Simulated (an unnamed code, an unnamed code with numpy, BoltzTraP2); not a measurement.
# Band extrema and thermoelectric coefficients of GaN, part 2 of 3

Aim: where do the bands of GaN have their extrema, how heavy are electrons and holes, and what Seebeck coefficient follows?

unnamed code; DFT PBEsol, scalar-relativistic, plane waves, PAW.

So far, gap on the ground-state mesh (eV): step 2 (a first look on a coarse mesh) 1.91; step 3 (relaxing the atoms, k-mesh 12×12×6, smearing width 0.02 eV) 1.92.

The database entry behind the starting cell differs from later determinations by our own check (about 0.3 % short, ideal inner coordinate), so it need not match the best structure at ambient conditions.

## (4) Bands over the whole zone

A mesh of 24×24×12 points at fixed density shows where the extrema lie and feeds the interpolation.

The input, input.yaml:

```yaml
crystal:
  lattice:
    - [3.1800001247, 0.0, 0.0]
    - [-1.5900000623, 2.753960892, 0.0]
    - [0.0, 0.0, 5.166]
  atoms:
    - { symbol: Ga, position: [0.3333333333, 0.6666666667, -0.0010513038] }
    - { symbol: Ga, position: [0.6666666667, 0.3333333333, 0.4989486962] }
    - { symbol: "N", position: [0.3333333333, 0.6666666667, 0.3760513038] }
    - { symbol: "N", position: [0.6666666667, 0.3333333333, 0.8760513038] }
kpoints:
  mp_grid: { grid: [12, 12, 6] }
  band_path:
    path:
      - [[0.0, 0.0, 0.0], [0.5, 0.0, 0.0], [0.33333333, 0.33333333, 0.0], [0.0, 0.0, 0.0], [0.0, 0.0, 0.5], [0.5, 0.0, 0.5], [0.33333333, 0.33333333, 0.5], [0.0, 0.0, 0.5]]
      - [[0.5, 0.0, 0.5], [0.5, 0.0, 0.0]]
      - [[0.33333333, 0.33333333, 0.5], [0.33333333, 0.33333333, 0.0]]
    npoints: 8
hamiltonian:
  xc: pbesol
scf:
  occupations: { method: gaussian, width: 0.01 }
  n_extra_bands: 10
output:
  eigenvalues: true
  boltztrap: { nscf_kmesh: [24, 24, 12] }
checkpoint:
  read: start.run
  write: ck
  compress: false
  write_wavefunctions: false
  write_every: 100000
```

Launch:

```console
$ dft run input.yaml --threads 4 --pin off --max-ram 9216MiB --backend cpu --events-out ev --progress --plain --runs-dir out
```

Numbers of over 12 decimals in the logs are rounded to 6 here.

The log of the run:

```text
Warning: checkpoint.read: basis.xc_grid differs: saved 2, current 1 (points along each axis for each point of the dense box; where the key is left out runs that use forces, runs that use the stress, dielectric runs by a finite field, finite-displacement phonons, runs of phonons.displacement_patterns under a GGA or a meta-GGA, phonons by method: dfpt, dielectric runs by the response, runs on support functions, runs on [...]
[...]
Crystal: 4 atoms, lattice volume = 45.242 Å³
Basis set: ecut = 420 eV, 881 PW (Γ)
Bands: 28, of which v1, the nominal top of the filled ones, is band 18 counted from 1 (17 counted from 0)
Symmetry: 12 space group operations
[...]
k-points: 76 of 864 (time reversal used)
[...]
SCF iter   1: F=—  HF=-8245.693148 eV  |F-HF|=—  |Δ(HF+E_count)|=         —  Δρ=7.26e-7  dr2=1.99e-10  ethr=1.57e-8  ⟨swp⟩=3.1  Hψ=15048  notcnv=0
eigensolver tolerance schedule: the retry pair's looser diagonalisation over-reported the residual by 28337.24 of it (diagonalisation noise at 0.17 of the residual, at the tolerance the schedule requests for it); recorded, not acted on — ethr = c·dr2/N_el stays at c = 1.0e-1
[...]
SCF iter   6: F=-8245.693148 eV  HF=-8245.693148 eV  |F-HF|=3.64e-12  |Δ(HF+E_count)|=  3.64e-12  Δρ=2.68e-9  dr2=2.29e-15  ethr=1.00e-12  ⟨swp⟩=1.0  Hψ=4560  notcnv=0
SCF 1 converged in 6 iterations: F = -8245.693148 eV  dr2 = 2.29e-15
[...]
NSCF: frozen V_eff on 75 k-points
[...]
SCF converged after 6 iterations
Free energy (F): -8245.693148 eV
[...]
Internal energy: -8245.693148 eV  (E = F + TS)
E sigma→0 (E₀):  -8245.693148 eV
Fermi energy:    10.660846 eV
[...]
--- Band table (eV; the first three rows and the last of 76) ---
  k-point 0: bands = [... 14 lower, 8.6378, 9.6742, 9.7003, 9.7003, 11.6214, 13.9109, 18.8656, 19.5272, ... 6 higher]
  k-point 1: bands = [... 14 lower, 8.7057, 8.8576, 9.6260, 9.6260, 12.3045, 13.9683, 18.6703, 19.5581, ... 6 higher]
  k-point 2: bands = [... 14 lower, 8.8930, 8.8930, 9.4244, 9.4244, 13.2950, 14.0667, 18.2630, 18.6894, ... 6 higher]
  k-point 75: bands = [... 14 lower, 5.4031, 5.4031, 8.2104, 8.2104, 16.0993, 16.0993, 16.9351, 16.9351, ... 6 higher]
```

It took 11 s on 4 threads of Arm Neoverse V2, shared host; peak memory 0.48 GiB.

This step gave:

```yaml
free_energy: -8245.6931 eV
```

The electronic bands at the labelled points (eV, zero at the Fermi level of the run; v1 is the highest filled band, c1 the lowest empty one):

```tsv
point	v4	v3	v2	v1	c1	c2	c3
Γ	-2.02	-0.99	-0.96	-0.96	0.96	3.25	8.21
halfway	-3.85	-3.00	-1.68	-1.47	3.32	4.92	6.36
M	-5.25	-3.77	-3.22	-1.98	3.98	4.58	5.02
halfway	-5.28	-4.57	-3.38	-2.88	4.55	5.58	5.66
K	-6.37	-4.00	-4.00	-3.74	4.07	6.88	6.88
halfway	-4.68	-3.41	-2.01	-1.87	3.98	5.90	6.24
Γ	-2.02	-0.99	-0.96	-0.96	0.96	3.25	8.21
halfway	-1.88	-1.88	-1.12	-1.12	2.16	3.36	7.81
A	-1.50	-1.50	-1.50	-1.50	3.27	3.27	7.46
halfway	-3.07	-3.07	-2.28	-2.28	4.23	4.23	6.65
L	-2.95	-2.95	-2.88	-2.88	3.37	3.37	6.78
halfway	-4.24	-4.24	-2.56	-2.56	4.34	4.34	7.12
H	-5.26	-5.26	-2.45	-2.45	5.44	5.44	6.27
halfway	-3.12	-3.12	-2.81	-2.81	4.67	4.67	6.67
A	-1.50	-1.50	-1.50	-1.50	3.27	3.27	7.46
jump to L	-2.95	-2.95	-2.88	-2.88	3.37	3.37	6.78
halfway	-4.30	-3.54	-2.68	-2.28	3.28	4.03	6.59
M	-5.25	-3.77	-3.22	-1.98	3.98	4.58	5.02
jump to H	-5.26	-5.26	-2.45	-2.45	5.44	5.44	6.27
halfway	-6.07	-4.26	-3.18	-3.18	4.83	6.23	6.23
K	-6.37	-4.00	-4.00	-3.74	4.07	6.88	6.88
```

The electronic bands as a text plot (rows in eV, shown from -8.1 to 5.0 only):

```
    4.7 |  +++++++++   +++                   +   +++++         +
    4.2 | +   ++++  +++   + +       ++++    +         +   +++   +
    3.6 |+   +               +   +++    ++++           + + +
    3.1 |   +              +  +++ +                     +++
    2.5 |  +                     +
    2.0 | +                 +   +
    1.4 |+                   + +
    0.9 |                     +
    0.4 |
   -0.2 |
   -0.7 |*                   ***
   -1.3 |****              *** ****                     *
   -1.8 |*  ******        *   ********                **   **
   -2.4 |***  *   *     **  **      * **    ******   **  **  *
   -2.9 | ***  *   *   *   **    *   *******      ****    *** *
   -3.5 |    **********   ***                     *      ***   *
   -4.0 |  **   **   *  ** *      *         *               *  **
   -4.6 |    *    *** *   *        *         *   *     ** *   *
   -5.1 |   * ******   *  *         **        ***    **    ***
   -5.7 |    *      * * **        *   *            **        **
   -6.2 |     **********               *          *         *  **
   -6.8 |    *      * ****       *      *        *        **  **
   -7.3 |   * ******      **    *        *  *****        *  **
   -7.9 |***                ****          **             ***
         Γ      M    K        Γ   A       L    H       A|L M|H  K
```

The path shows a direct gap of 1.92 eV (valence top at Γ, conduction bottom at Γ).

## (5) Curvature at the band edges

The curvature is taken from levels at small steps around each extremum, in 13 directions and at two step lengths.

input.yaml, the sections that differ from step 4:

```yaml
kpoints:
  mp_grid: { grid: [12, 12, 6] }
output:
  eigenvalues: true
  eigenstates:
    kpoints:
      - [0.0, 0.0, 0.0]
      - [0.004048902, -0.002024451, 0.0]
      - [0.0, 0.003506452, 0.0]
      - [0.0, 0.0, 0.006577555]
      - [0.002863006, 0.001047933, 0.0]
      - [0.002863006, -0.003910939, 0.0]
      - [0.002863006, -0.001431503, 0.004651034]
      - [0.002863006, -0.001431503, -0.004651034]
      [... 98 more points cut here ...]
# crystal, hamiltonian, scf, checkpoint: as in step 4
```

The log of the run:

```text
[...]
Crystal: 4 atoms, lattice volume = 45.242 Å³
Basis set: ecut = 420 eV, 881 PW (Γ)
Bands: 28, of which v1, the nominal top of the filled ones, is band 18 counted from 1 (17 counted from 0)
Symmetry: 12 space group operations
[...]
k-points: 76 of 864 (time reversal used)
[...]
SCF iter   6: F=-8245.693148 eV  HF=-8245.693148 eV  |F-HF|=3.64e-12  |Δ(HF+E_count)|=  3.64e-12  Δρ=2.68e-9  dr2=2.29e-15  ethr=1.00e-12  ⟨swp⟩=1.0  Hψ=4560  notcnv=0
SCF 1 converged in 6 iterations: F = -8245.693148 eV  dr2 = 2.29e-15
[...]
SCF converged after 6 iterations
Free energy (F): -8245.693148 eV
[...]
Internal energy: -8245.693148 eV  (E = F + TS)
E sigma→0 (E₀):  -8245.693148 eV
Fermi energy:    10.660846 eV
[...]
--- Band table (eV; the first three rows and the last of 76) ---
  k-point 0: bands = [... 14 lower, 8.6378, 9.6742, 9.7003, 9.7003, 11.6214, 13.9109, 18.8656, 19.5272, ... 6 higher]
  k-point 1: bands = [... 14 lower, 8.7057, 8.8576, 9.6260, 9.6260, 12.3045, 13.9683, 18.6703, 19.5581, ... 6 higher]
  k-point 2: bands = [... 14 lower, 8.8930, 8.8930, 9.4244, 9.4244, 13.2950, 14.0667, 18.2630, 18.6894, ... 6 higher]
  k-point 75: bands = [... 14 lower, 5.4031, 5.4031, 8.2104, 8.2104, 16.0993, 16.0993, 16.9351, 16.9351, ... 6 higher]
```

The job ended after 4.6 s (4 threads; peak memory 0.41 GiB).

This step gave:

```yaml
gap: 1.921 eV
least_direct_gap_at_the_extrema: 1.921 eV
```

Principal masses from central differences at 0.008 and 0.03 1/Å; none where several bands meet, where no mass tensor could be fitted or where the gap at the point is too small for a parabola. Band extrema:

```tsv
band	point	k1	k2	k3	valleys in the zone	degeneracy	E - E_VBM (eV)	direct gap there (eV)	m1 (m_e)	m2 (m_e)	m3 (m_e)	DOS mass of one valley (m_e)	conductivity mass (m_e)	non-parabolicity (1/eV)
conduction	Γ	0	0	0	1	1	1.921	1.921	0.159	0.175	0.175	0.17	0.17	-
valence	Γ	0	0	0	1	2	0	1.921	-	-	-	-	-	-
```

Cartesian directions of the cell; blank where a level close by bends the branch within the step. Directional masses, by row:

```tsv
band	point	branch from the edge	offset from the edge (eV)	m along 100 (m_e)	m along 010 (m_e)	m along 001 (m_e)	m along 110 (m_e)	m along 101 (m_e)	m along 011 (m_e)	m along 111 (m_e)
conduction	Γ	1	0	0.175	0.175	0.159	0.175	0.167	0.167	0.17
valence	Γ	1	0	2.06	2.16	1.98	2.1	2.05	2.05	2.07
valence	Γ	2	0	0.171	0.17	1.98	0.172	0.305	0.305	0.246
valence	Γ	3	0.0261	-	-	0.0997	-	-	-	-
```

The band alignment (eV, zero at the valence-band maximum):

```tsv
	energy (eV)
conduction Γ	1.92
valence Γ	0.00
valence Γ	0.00
valence Γ	-0.03
```

The refined gap is 1.921 eV, within a few meV of the value on the ground-state mesh.

## (6) Transport from the interpolated bands

The bands are interpolated by star functions and summed on a fine mesh. With rigid bands and one relaxation time τ, the Seebeck coefficient is free of τ and the conductivities scale with it.

This step: DFT PBEsol, scalar-relativistic, plane waves, PAW (unnamed code with numpy post-processing).

Numbers from this step:

- hole density-of-states mass at 300 K: 2.56 m_e, all valleys
- electron density-of-states mass at 300 K: 0.172 m_e, all valleys; rough where light
- gap used: 1.921 eV

Rigid bands, constant relaxation time; rows that the mesh does not resolve are left out; y agrees with x. Transport, by row, the first 40 of 45 rows:

```tsv
T (K)	doping (cm^-3, + holes)	mu - E_VBM (eV)	S x (uV/K)	S z (uV/K)	sigma/tau x (1/(Ω m s))	sigma/tau z (1/(Ω m s))	kappa_e/tau x (W/(m K s))	kappa_e/tau z (W/(m K s))	S² sigma/tau x (W/(m K² s))	S² sigma/tau z (W/(m K² s))	R_H, B along z (cm³/C)	Lorenz number (1e-8 V²/K²)	conductivity mass (m_e)	minority/majority carriers	mean S with tau ~ 1/DOS (uV/K)
300	-1.00e21	3.129	-8.5	-9.5	5.98e19	6.68e19	4.39e14	4.88e14	4.34e9	6.07e9	-0.00625	2.44	0.453	2.80e-54	0.5
300	-3.00e20	2.601	-15.5	-15.8	2.59e19	2.88e19	1.89e14	2.10e14	6.20e9	7.18e9	-0.0208	2.43	0.315	6.90e-45	-4.1
300	-1.00e20	2.297	-28.2	-28.3	1.10e19	1.22e19	7.91e13	8.77e13	8.75e9	9.82e9	-0.0625	2.4	0.247	2.60e-39	-9.9
300	-3.00e19	2.104	-57.1	-56.9	3.88e18	4.32e18	2.69e13	2.99e13	1.26e10	1.40e10	-0.208	2.31	0.21	1.50e-35	-32.8
300	-1.00e19	2.009	-105.7	-106	1.40e18	1.56e18	9.01e12	9.97e12	1.57e10	1.76e10	-0.625	2.13	0.193	1.90e-33	-71.3
300	-1.00e18	1.911	-270.8	-271.4	1.49e17	1.65e17	8.42e11	9.34e11	1.10e10	1.22e10	-6.24	1.88	0.182	8.20e-31	-223.3
300	-1.00e17	1.847	-465.1	-465.8	1.50e16	1.66e16	8.31e10	9.19e10	3.25e9	3.60e9	-62.4	1.84	0.181	9.60e-29	-415.5
300	1.00e17	0.1793	816.8	832.1	1.89e15	1.62e15	1.11e10	1.00e10	1.26e9	1.12e9	91.3	1.99	1.57	9.80e-29	766.8
300	1.00e18	0.1197	618.4	633.7	1.89e16	1.62e16	1.11e11	1.00e11	7.22e9	6.53e9	9.13	1.99	1.57	9.80e-31	568.6
300	3.00e18	0.0911	524	539.2	5.66e16	4.88e16	3.33e11	3.01e11	1.55e10	1.42e10	3.04	1.99	1.57	1.10e-31	474.2
300	1.00e19	0.0594	420.9	436	1.89e17	1.63e17	1.11e12	1.01e12	3.34e10	3.10e10	0.914	1.99	1.57	9.50e-33	371.6
300	3.00e19	0.0293	328.2	342.9	5.65e17	4.92e17	3.36e12	3.04e12	6.08e10	5.79e10	0.305	2	1.56	9.90e-34	280.1
300	1.00e20	-0.0077	230.8	244.2	1.88e18	1.67e18	1.14e13	1.04e13	9.99e10	9.98e10	0.0926	2.03	1.56	7.10e-35	186.7
300	3.00e20	-0.0517	151.4	161	5.60e18	5.25e18	3.51e13	3.30e13	1.28e11	1.36e11	0.0316	2.09	1.54	4.30e-36	116.2
300	1.00e21	-0.1313	81.1	85.3	1.89e19	1.90e19	1.26e14	1.26e14	1.24e11	1.38e11	0.00964	2.22	1.49	5.90e-38	59.5
600	-3.00e20	2.596	-31.3	-31.1	2.57e19	2.86e19	3.69e14	4.11e14	2.52e10	2.76e10	-0.0209	2.4	0.317	1.60e-22	-7.5
600	-1.00e20	2.289	-55.9	-56.2	1.08e19	1.20e19	1.49e14	1.66e14	3.39e10	3.80e10	-0.0628	2.3	0.251	1.80e-19	-22.5
600	-3.00e19	2.09	-107.5	-107.5	3.77e18	4.19e18	4.77e13	5.30e13	4.36e10	4.83e10	-0.209	2.11	0.216	2.80e-17	-67
600	-1.00e19	1.982	-177.9	-178	1.34e18	1.49e18	1.57e13	1.75e13	4.24e10	4.71e10	-0.628	1.96	0.203	6.90e-16	-131.3
600	-3.00e18	1.899	-271	-271.2	4.13e17	4.59e17	4.65e12	5.16e12	3.03e10	3.38e10	-2.09	1.88	0.197	1.10e-14	-220.5
600	-1.00e18	1.837	-362.3	-362.6	1.39e17	1.54e17	1.54e12	1.71e12	1.82e10	2.03e10	-6.27	1.85	0.196	1.10e-13	-310.4
600	-1.00e17	1.715	-559.2	-559.5	1.40e16	1.55e16	1.54e11	1.70e11	4.37e9	4.85e9	-62.7	1.83	0.195	1.20e-11	-506.6
600	1.00e17	0.4147	912.9	923.1	1.88e15	1.80e15	2.15e10	2.08e10	1.57e9	1.54e9	94.4	1.91	1.52	1.20e-11	866.8
600	1.00e18	0.2956	714.5	724.7	1.88e16	1.80e16	2.15e11	2.08e11	9.62e9	9.46e9	9.44	1.91	1.52	1.20e-13	668.4
600	3.00e18	0.2387	619.9	630.1	5.65e16	5.41e16	6.47e11	6.23e11	2.17e10	2.15e10	3.15	1.91	1.52	1.30e-14	573.8
600	1.00e19	0.1761	516.3	526.5	1.88e17	1.80e17	2.16e12	2.08e12	5.02e10	5.00e10	0.944	1.91	1.52	1.20e-15	470.5
600	3.00e19	0.1181	422.2	432.2	5.65e17	5.42e17	6.48e12	6.26e12	1.01e11	1.01e11	0.315	1.91	1.52	1.30e-16	376.8
600	1.00e20	0.0519	320.4	329.7	1.88e18	1.82e18	2.17e13	2.11e13	1.93e11	1.98e11	0.0947	1.93	1.51	1.10e-17	276.6
600	3.00e20	-0.0161	230.8	238.6	5.66e18	5.56e18	6.64e13	6.51e13	3.01e11	3.16e11	0.0317	1.95	1.5	9.70e-19	190.7
600	1.00e21	-0.1154	141.6	146	1.90e19	1.93e19	2.34e14	2.35e14	3.80e11	4.11e11	0.00952	2.05	1.48	4.30e-20	109.2
900	-3.00e20	2.586	-47	-46.8	2.54e19	2.82e19	5.35e14	5.95e14	5.61e10	6.19e10	-0.021	2.34	0.321	6.30e-15	-11.7
900	-1.00e20	2.275	-82.7	-82.9	1.06e19	1.17e19	2.09e14	2.32e14	7.22e10	8.06e10	-0.0632	2.2	0.257	1.00e-12	-38
900	-3.00e19	2.065	-148.6	-148.6	3.61e18	4.01e18	6.51e13	7.24e13	7.97e10	8.87e10	-0.211	2	0.226	5.20e-11	-98.6
900	-1.00e19	1.939	-228	-228.1	1.27e18	1.41e18	2.16e13	2.40e13	6.59e10	7.33e10	-0.632	1.9	0.214	7.90e-10	-174.7
900	-3.00e18	1.83	-325.6	-325.7	3.88e17	4.31e17	6.46e12	7.17e12	4.12e10	4.58e10	-2.11	1.85	0.21	1.10e-8	-270.5
900	-1.00e18	1.74	-418.4	-418.6	1.30e17	1.45e17	2.15e12	2.39e12	2.28e10	2.53e10	-6.32	1.83	0.209	1.00e-7	-362.6
900	-1.00e17	1.559	-616	-616.1	1.31e16	1.45e16	2.15e11	2.38e11	4.96e9	5.51e9	-63.2	1.83	0.208	1.10e-5	-559.9
900	1.00e17	0.6711	966.4	973.2	1.89e15	1.88e15	3.28e10	3.25e10	1.77e9	1.78e9	94.2	1.92	1.49	1.10e-5	911.3
900	1.00e18	0.4925	768.1	775	1.89e16	1.88e16	3.20e11	3.16e11	1.12e10	1.13e10	9.42	1.87	1.49	1.10e-7	722.9
900	3.00e18	0.4072	673.5	680.3	5.68e16	5.65e16	9.59e11	9.49e11	2.57e10	2.61e10	3.14	1.87	1.49	1.20e-8	628.3
```

Mean of the diagonal. Seebeck coefficient against p-type doping:

```tsv
p-type doping (cm^-3)	300 K (μV/K)	600 K (μV/K)	900 K (μV/K)
1.0e17	822	916	969
1.0e18	624	718	770
3.0e18	529	623	676
1.0e19	426	520	572
3.0e19	333	426	478
1.0e20	235	324	375
3.0e20	155	233	282
1.0e21	82.5	143	186
```

Table of density of states by energy, zero at the valence-band maximum; read off at these points:

```tsv
energy (eV)	density of states (states/eV/cell)
-1.50	4.07
-1.46	4.12
-1.40	3.20
-1.30	2.85
-1.20	2.71
-1.10	2.49
-1.00	2.15
-0.90	1.84
-0.80	1.64
-0.70	1.41
-0.60	1.24
-0.50	1.05
-0.40	0.951
-0.30	0.79
-0.20	0.615
-0.10	0.434
0.00	0.043
0.10	0
0.20	0
0.30	0
0.40	0
0.50	0
0.60	0
0.70	0
0.80	0
0.90	0
1.00	0
1.10	0
1.20	0
1.30	0
1.40	0
1.50	0
1.60	0
1.70	0
1.80	0
1.90	0
2.00	0.009
2.10	0.011
2.20	0.013
2.30	0.023
2.40	0.0250
2.50	0.026
2.60	0.042
2.70	0.051
2.80	0.0540
2.90	0.0640
3.00	0.069
3.10	0.08
3.20	0.098
3.30	0.0950
3.40	0.130
```

Settings: bands on 24×24×12 points, 2657 star functions (5 a point), sums on 135×135×72; no shift of the gap.

The thermal density-of-states mass of electrons, 0.17 mₑ, agrees with 0.17 mₑ from the curvature and the valley count.

[end of part 2 of 3]

[Launcher and loader lines and one remark on files are left out of these logs.]

[Logs are printed without paths, hosts, clocks, repeated set-up lines and the standing remarks that a program may print on its own settings, such as how far it seeks lower states.]

[Hosts, paths, dates, database ids (printed as entryN), source tags and the programs' standing remarks are cut or masked in the printed files.]
